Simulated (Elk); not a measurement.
# PbI2: what the settings do to the optical spectrum

How far do the settings move the optical read-outs of PbI2?

Calculated with Elk 11.2.3 (patched build); DFT, PBE, all-electron APW+lo, Dirac cores, scalar-relativistic bands, independent-particle optical response without local fields.

### Step 1. The structure

The structure is trigonal, space group P-3m1 (No. 164). The conventional cell has a = 4.555 Å, b = 4.555 Å, c = 6.977 Å, α = 90.00°, β = 90.00°, γ = 120.00°. Pb has 6 I at 3.21 Å nearest. Nearest to I lie 3 Pb at 3.21 Å. Farther neighbours and most contacts between anions are not listed.

### Step 2. Ground state

The self-consistent density comes first; it also tells whether there is a gap, which decides the occupations and the need for a Drude term.

This step: DFT, PBE, all-electron APW+lo, Dirac cores, scalar-relativistic bands, ground state (Elk 11.2.3 (patched build)).

elk.in

```
tasks
  0
  120

xctype
  20

nempty
  14

lorbcnd
  .true.

rgkmax
  7.0

swidth
  0.0018375

maxscl
  100

epsengy
  1e-05

sppath
  './'

avec
  8.607702497629 0.000000000000 0.000000000000
  -4.303851248814 7.454489031165 0.000000000000
  0.000000000000 0.000000000000 13.184619171514

atoms
  2
  'Pb.in'
  1
  0.000000000000 0.000000000000 0.000000000000   0.000 0.000 0.000
  'I.in'
  2
  0.666666666667 0.333333333333 0.735000000000   0.000 0.000 0.000
  0.333333333333 0.666666666667 0.265000000000   0.000 0.000 0.000

ngridk
  8 8 5
```

Run with:

```bash
$ OMP_NUM_THREADS=4 elk
```

Numbers of over 12 decimals in the logs are rounded to 6 here.

The log of the run:

```text
┌─────────────────────────┐
│ Elk code version 11.2.3 │
└─────────────────────────┘

All units are atomic (Hartree, Bohr, etc.)

┌─────────────────────────────────────────────────┐
│ Ground-state run starting from atomic densities │
└─────────────────────────────────────────────────┘

Lattice vectors :
   8.607702498       0.000000000       0.000000000
  -4.303851249       7.454489031       0.000000000
   0.000000000       0.000000000       13.18461917

Reciprocal lattice vectors :
  0.7299491716      0.4214363507      -0.000000000
[...]
species : 2 (I)
   atom 1                    :    50.92082387     (  0.2000603847E-03)
   atom 2                    :    50.92082387     (  0.2000603847E-03)
 total in muffin-tins        :    182.0020366
 total calculated charge     :    187.9980906
 total charge                :    188.0000000
 error                       :   0.1909422574E-02

┌──────────────────────────────┐
│ Self-consistent loop stopped │
└──────────────────────────────┘

Warning : core states of species 1 leak from the muffin-tin :   0.1168399704E-02

Warning : core states of species 2 leak from the muffin-tin :   0.2000603847E-03

Wrote STATE.OUT
[key lines of the parts left out:]
total energy                :     -35166.854986262
```

The job ended after 37 s (4 threads of Intel Xeon Platinum 8259CL at 2.50GHz (Skylake/Cascade Lake), shared host; peak memory 0.21 GiB).

Read-outs, printed or worked out from the files:

| Property | Result |
| --- | --- |
| total energy | -35167 Ha |
| Fermi energy | 3.136 eV |
| DOS at the Fermi level | 2.02e-9 states/eV/cell |
| gap on the k-mesh | 2.281 eV |
| direct gap on the mesh | 2.281 eV |

There is a gap, 2.28 eV on this mesh (points off the mesh can give less), so no carriers' term is needed.

### Step 3. Independent particles

The spectrum is a sum over vertical transitions between filled and empty bands at the fixed density, so many empty bands are needed.

This step: DFT, PBE, all-electron APW+lo, Dirac cores, scalar-relativistic bands, independent-particle optical response without local fields (Elk 11.2.3 (patched build)).

Edit elk.in of step 2 so:

```diff
@@ -1,4 +1,7 @@
 tasks
-  0
-  120
+  121
+
+optcomp
+  1 1
+  3 3
 
@@ -17,9 +20,7 @@
 swidth
-  0.0018375
+  0.0073499
 
-maxscl
-  100
-
-epsengy
-  1e-05
+wplot
+  400 100 0
+  0.0 0.80849
```

Run with:

```bash
$ OMP_NUM_THREADS=4 elk
```

The log of the run:

```text
┌─────────────────────────────────┐
│ Elk code version 11.2.3 started │
└─────────────────────────────────┘

Info(readinput): the functional depends on the density's gradient
 muffin-tin radial points multiplied by    2.00000
 (not where nrmtscf is given)

┌────────────────────┐
│ Current task : 121 │
└────────────────────┘

Info(dielectric):
 dielectric tensor written to EPSILON_ij.OUT
 optical conductivity written to SIGMA_ij.OUT
 for components
  i = 1, j = 1
  i = 3, j = 3

┌──────────────────┐
│ Elk code stopped │
└──────────────────┘
```

Elapsed: 3.9 s, on 4 threads; peak memory 0.06 GiB.

Numbers from this step:

* electronic dielectric constant ε∞, mean over x, y and z (by symmetry where fewer were run): 7.105
* main peak of Im epsilon, first axis: 4.085 eV

The Im ε has structure finer than the step of the table below, so its rows give means over 1 eV, whole bins alone (the curve runs from 0 to 21.9 eV). Peaks (eV: height): E ∥ x 4.1: 15.3, 7.6: 4.64; E ∥ z 4.3: 15.5, 7.9: 4.24.

Values under the direct gap are tails of Lorentzian lines. The Im ε by photon energy; means over each step:

```
photon energy (eV)  E ∥ x  E ∥ z
                 1  0.161  0.139
                 2  0.601  0.553
                 3   5.69   3.53
                 4   14.2   13.1
                 5   6.83   9.15
                 6   2.61   2.45
                 7   2.82   1.73
                 8   3.76   4.01
                 9   2.76   3.38
                10   2.32   2.81
                11   2.10   1.99
                12   1.29   1.22
                13  0.761  0.711
                14  0.595  0.575
                15  0.618  0.556
                16  0.540  0.469
                17  0.359  0.338
                18  0.311  0.311
                19  0.455  0.482
                20  0.545  0.519
                21  0.217  0.228
```

### Step 4. RPA with local fields

The induced potential is part of this response.

This step: DFT, PBE, all-electron APW+lo, Dirac cores, scalar-relativistic bands, RPA, optical limit (Elk 11.2.3 (patched build)).

Edit elk.in of step 3 so:

```diff
@@ -1,3 +1,9 @@
 tasks
-  121
+  320
+
+fxctype
+  1
+
+gmaxrf
+  2.2
```

Run with:

```bash
$ OMP_NUM_THREADS=4 elk
```

The log of the run:

```text
┌─────────────────────────────────┐
│ Elk code version 11.2.3 started │
└─────────────────────────────────┘

Info(readinput): the functional depends on the density's gradient
 muffin-tin radial points multiplied by    2.00000
 (not where nrmtscf is given)

┌────────────────────┐
│ Current task : 320 │
└────────────────────┘
```

Elapsed: 18 min, on 4 threads; peak memory 0.19 GiB.

The run was cut off at its time limit.

### Step 5. ALDA kernel

ALDA on top of RPA lets exchange and correlation respond too.

This step: DFT, PBE, all-electron APW+lo, Dirac cores, scalar-relativistic bands, linear-response TDDFT with the ALDA kernel, optical limit (Elk 11.2.3 (patched build)).

Edit elk.in of step 4 so:

```diff
@@ -4,3 +4,3 @@
 fxctype
-  1
+  3
```

Run with:

```bash
$ OMP_NUM_THREADS=4 elk
```

The log of the run:

```text
┌─────────────────────────────────┐
│ Elk code version 11.2.3 started │
└─────────────────────────────────┘

Info(readinput): the functional depends on the density's gradient
 muffin-tin radial points multiplied by    2.00000
 (not where nrmtscf is given)

Info(elk): several copies of Elk may be running in this path
(this could be intentional, or result from a previous crash,
 or arise from an incorrect MPI compilation)

┌────────────────────┐
│ Current task : 320 │
└────────────────────┘
```

The job ended after 18 min (4 threads; peak memory 0.19 GiB).

The run was cut off at its time limit.

### Step 6. Loss at finite momentum

At finite momentum transfer the loss function −Im 1/ε shows plasmons and single-particle transitions.

This step: DFT, PBE, all-electron APW+lo, Dirac cores, scalar-relativistic bands, RPA, finite momentum transfer (Elk 11.2.3 (patched build)).

Edit elk.in of step 5 so:

```diff
@@ -4,3 +4,3 @@
 fxctype
-  3
+  1
 
@@ -9,5 +9,4 @@
 
-optcomp
-  1 1
-  3 3
+vecql
+  0.250000000000 0.000000000000 0.000000000000
 
@@ -30,3 +29,3 @@
   400 100 0
-  0.0 0.80849
+  0.0 1.10248
```

Run with:

```bash
$ OMP_NUM_THREADS=4 elk
```

The log of the run:

```text
┌─────────────────────────────────┐
│ Elk code version 11.2.3 started │
└─────────────────────────────────┘

Info(readinput): the functional depends on the density's gradient
 muffin-tin radial points multiplied by    2.00000
 (not where nrmtscf is given)

Info(elk): several copies of Elk may be running in this path
(this could be intentional, or result from a previous crash,
 or arise from an incorrect MPI compilation)

┌────────────────────┐
│ Current task : 320 │
└────────────────────┘
```

Wall time 18 min (4 threads); peak memory 0.19 GiB.

The run was cut off at its time limit.

### Step 7. What came out

```
electronic dielectric constant ε∞, mean over x, y and z (by symmetry where fewer were run) (independent particles) : 7.10
main peak of Im epsilon, first axis                                                                                : 4.09 eV
```

On the mesh the gap is 2.28 eV and the least direct gap 2.28 eV. Excitons and phonon-assisted transitions are missing, and so are local fields; PBE gaps are as a rule too small, which pulls the onset down and ε∞ up, while the missing spin-orbit coupling works the other way with such heavy atoms. Spin-orbit coupling is left out although heavy atoms are present. The sum runs over mesh points, so small or evenly spaced maxima can still be ripples of the mesh. The mesh misses the corner K of the hexagonal zone, so gaps read from it can be too wide where band edges lie there. Besides steps told in other documents, this task had 3 steps that ran out of time; those not told in a step above aren't shown.

[Machine, clock and banner lines and Python warnings are left out of the logs.]

[Logs are printed without paths, hosts, clocks, repeated set-up lines and the standing remarks that a program may print on its own settings, such as how far it seeks lower states.]

[Hosts, paths, dates, database ids (printed as entryN), source tags and the programs' standing remarks are cut or masked in the printed files.]
